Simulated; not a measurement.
**CdGa2Se4 (I-4): the LDA gap against the k mesh of the density**

Wanted: the cheapest k mesh of the density that holds the LDA gap of CdGa2Se4 (I-4).

Calculated with an electronic-structure code; DFT, LDA, plane waves, PAW; PAW set soft_1.

Most raw output is cut from this account.

## (1) Set-up

The structure is tetragonal, space group I-4 (No. 82). Conventional cell: a = 5.743 Å, b = 5.743 Å, c = 10.730 Å, α = 90.00°, β = 90.00°, γ = 90.00°. Cd has 4 Se at 2.62 Å nearest. Nearest to Ga lie 4 Se at 2.41 Å. Se has 2 Ga at 2.41 Å and 1 Cd at 2.62 Å nearest. Farther neighbours and most contacts between anions are not listed.

Geometry: measured cell, ions relaxed with LDA. The runs that relaxed it are not among those shown.

## (2) k mesh of the density: 2×2×2

Input file input.yaml:

```yaml
crystal:
  lattice:
    - [-2.8715, 2.8715, 5.365]
    - [2.8715, -2.8715, 5.365]
    - [2.8715, 2.8715, -5.365]
  atoms:
    - { symbol: Cd, position: [0.0, 0.0, 0.0] }
    - { symbol: Ga, position: [0.75, 0.25, 0.5] }
    - { symbol: Ga, position: [0.5, 0.5, 0.0] }
    - { symbol: Se, position: [0.3968223947, 0.4127217185, 0.5321185267] }
    - { symbol: Se, position: [0.5872782815, 0.1193968083, -0.0158993237] }
    - { symbol: Se, position: [0.8806031917, 0.864703868, 0.4678814733] }
    - { symbol: Se, position: [0.135296132, 0.6031776053, 1.0158993237] }
kpoints:
  mp_grid: { grid: [2, 2, 2] }
  band_path:
    path:
      - [0.0, 0.0, 0.0]
      - [0.0, 0.0, 0.5]
      - [0.25, 0.25, 0.25]
      - [0.0, 0.5, 0.0]
      - [0.5, 0.5, -0.5]
      - [0.32161734, 0.67838266, -0.32161734]
      - [-0.32161734, 0.32161734, 0.32161734]
      - [-0.14323468, 0.14323468, 0.5]
    npoints: 1
hamiltonian:
  xc: lda
  pseudopotentials: { kind: paw, paw: { folder: soft_1 }, xc_functional: pbe }
scf:
  occupations: { method: fixed }
  n_extra_bands: 6
output:
  eigenvalues: true
  forces: true
  stress: true
```

Started as:

```sh
> dft run input.yaml --threads 2 --pin off --max-ram 92160MiB --backend cuda --events-out ev --progress --plain --runs-dir out --devices 1 --max-vram 13GiB
```

Wall time 5.2 s (1 × NVIDIA H100 80GB HBM3 (shared by 6 runs) with 2 threads of AMD EPYC 7R13 (Zen 3), shared host); peak memory 0.95 GiB; 4.9 s of CPU time.

Numbers from this step:

* pressure: -1.389 GPa
* gap: 1.274 eV
* valence top at: Γ
* conduction bottom at: Γ
* least direct gap: 1.274 eV

The gap is direct, at Γ.

## (3) k mesh of the density: 4×4×4

input.yaml, as its differences from that of step 2:

```diff
@@ -14,3 +14,3 @@
 kpoints:
-  mp_grid: { grid: [2, 2, 2] }
+  mp_grid: { grid: [4, 4, 4] }
   band_path:
```

Elapsed: 9.3 s, on 1 × NVIDIA H100 80GB HBM3 (shared by 6 runs) with 2 threads; peak memory 0.97 GiB.

Numbers from this step:

| Item | Value |
| --- | --- |
| pressure | -1.504 GPa |
| gap | 1.287 eV |
| valence top at | Γ |
| conduction bottom at | Γ |
| least direct gap | 1.287 eV |

The gap is 1.287 eV, +0.012 eV from the run before at this level.

## (4) k mesh of the density: 6×6×6 (the default)

input.yaml, the sections that differ from step 3:

```yaml
kpoints:
  mp_grid: { grid: [6, 6, 6] }
  band_path:
    path:
      - [[0.0, 0.0, 0.0], [0.0, 0.0, 0.5], [0.25, 0.25, 0.25], [0.0, 0.5, 0.0], [0.0, 0.0, 0.0], [0.5, 0.5, -0.5], [0.32161734, 0.67838266, -0.32161734]]
      - [[-0.32161734, 0.32161734, 0.32161734], [0.0, 0.0, 0.0]]
      - [[0.0, 0.0, 0.5], [-0.14323468, 0.14323468, 0.5]]
      - [[0.5, 0.5, -0.14323468], [0.5, 0.5, -0.5]]
    npoints: 10
scf:
  occupations: { method: fermi_dirac, width: 0.02 }
  n_extra_bands: 6
output:
  eigenvalues: true
  forces: true
  stress: true
  write_density: true
  write_potential: true
  elf: true
  volumetric_format: npy
# crystal, hamiltonian: as in step 3
```

Run time: 13 s. Hardware: 1 × NVIDIA H100 80GB HBM3 (shared by 6 runs) with 2 threads; peak memory 1.1 GiB; 14 s of CPU time.

This step gave:

```yaml
pressure: -1.503 GPa
gap: 1.287 eV
valence_top_at: Γ
conduction_bottom_at: Γ
least_direct_gap: 1.287 eV
```

The gap is 1.287 eV, as in the run before at this level.

## (5) k mesh of the density: 8×8×8

input.yaml, the sections that differ from step 4:

```yaml
kpoints:
  mp_grid: { grid: [8, 8, 8] }
  band_path:
    path:
      - [0.0, 0.0, 0.0]
      - [0.0, 0.0, 0.5]
      - [0.25, 0.25, 0.25]
      - [0.0, 0.5, 0.0]
      - [0.5, 0.5, -0.5]
      - [0.32161734, 0.67838266, -0.32161734]
      - [-0.32161734, 0.32161734, 0.32161734]
      - [-0.14323468, 0.14323468, 0.5]
    npoints: 1
scf:
  occupations: { method: fixed }
  n_extra_bands: 6
output:
  eigenvalues: true
  forces: true
  stress: true
# crystal, hamiltonian: as in step 4
```

Run time: 11 s. Hardware: 1 × NVIDIA H100 80GB HBM3 (shared by 6 runs) with 2 threads; peak memory 0.99 GiB.

Numbers from this step:

| Property | Result |
| --- | --- |
| pressure | -1.503 GPa |
| gap | 1.287 eV |
| valence top at | Γ |
| conduction bottom at | Γ |
| least direct gap | 1.287 eV |

The gap is 1.287 eV, as in the run before at this level.

## (6) The series

Differences are against the last row; a negative gap means that bands overlap, and a run with a band path holds that path's time. Times are wall times on 1 × NVIDIA H100 80GB HBM3 (shared by 6 runs) with 2 threads of AMD EPYC 7R13 (Zen 3), shared host, good to a factor of about two.

```csv
k mesh of the density,gap (eV),direct gap (eV),gap error (eV),energy error (meV/atom),irreducible k,time
2×2×2,1.274,1.274,−0.013,+26.7,4,5.2 s
4×4×4,1.287,1.287,−0.001,+0.5,14,9.3 s
6×6×6,1.287,1.287,+0.000,+0.0,36,13 s
8×8×8,1.287,1.287,+0.000,+0.0,78,11 s
```

## (7) Summary of results

- 2×2×2: 1.274 eV
- 4×4×4: 1.287 eV
- 6×6×6: 1.287 eV
- 8×8×8: 1.287 eV

In words: The gap holds to 0.02 eV from 2×2×2 on, the cheapest setting tried. At 2×2×2 the gap is off by −0.013 eV and the energy by +27 meV/atom. The gap is read over the mesh and added points near the edges, so meshes differ mainly through the density and, for a hybrid, the exchange operator.

[Paths, hosts, dates, memory and timing lines, banners, echoed tables and standing remarks are left out of the program output.]

[Logs are printed without paths, hosts, clocks, repeated set-up lines and the standing remarks that a program may print on its own settings, such as how far it seeks lower states.]

[Runs of the session that timed out or met a known fault of the program may be left out.]

[Cells called generated may have been cut or substituted from an entry of the Crystallography Open Database or the Materials Project.]

[Hosts, paths, dates, database ids (printed as entryN), source tags and the programs' standing remarks are cut or masked in the printed files.]
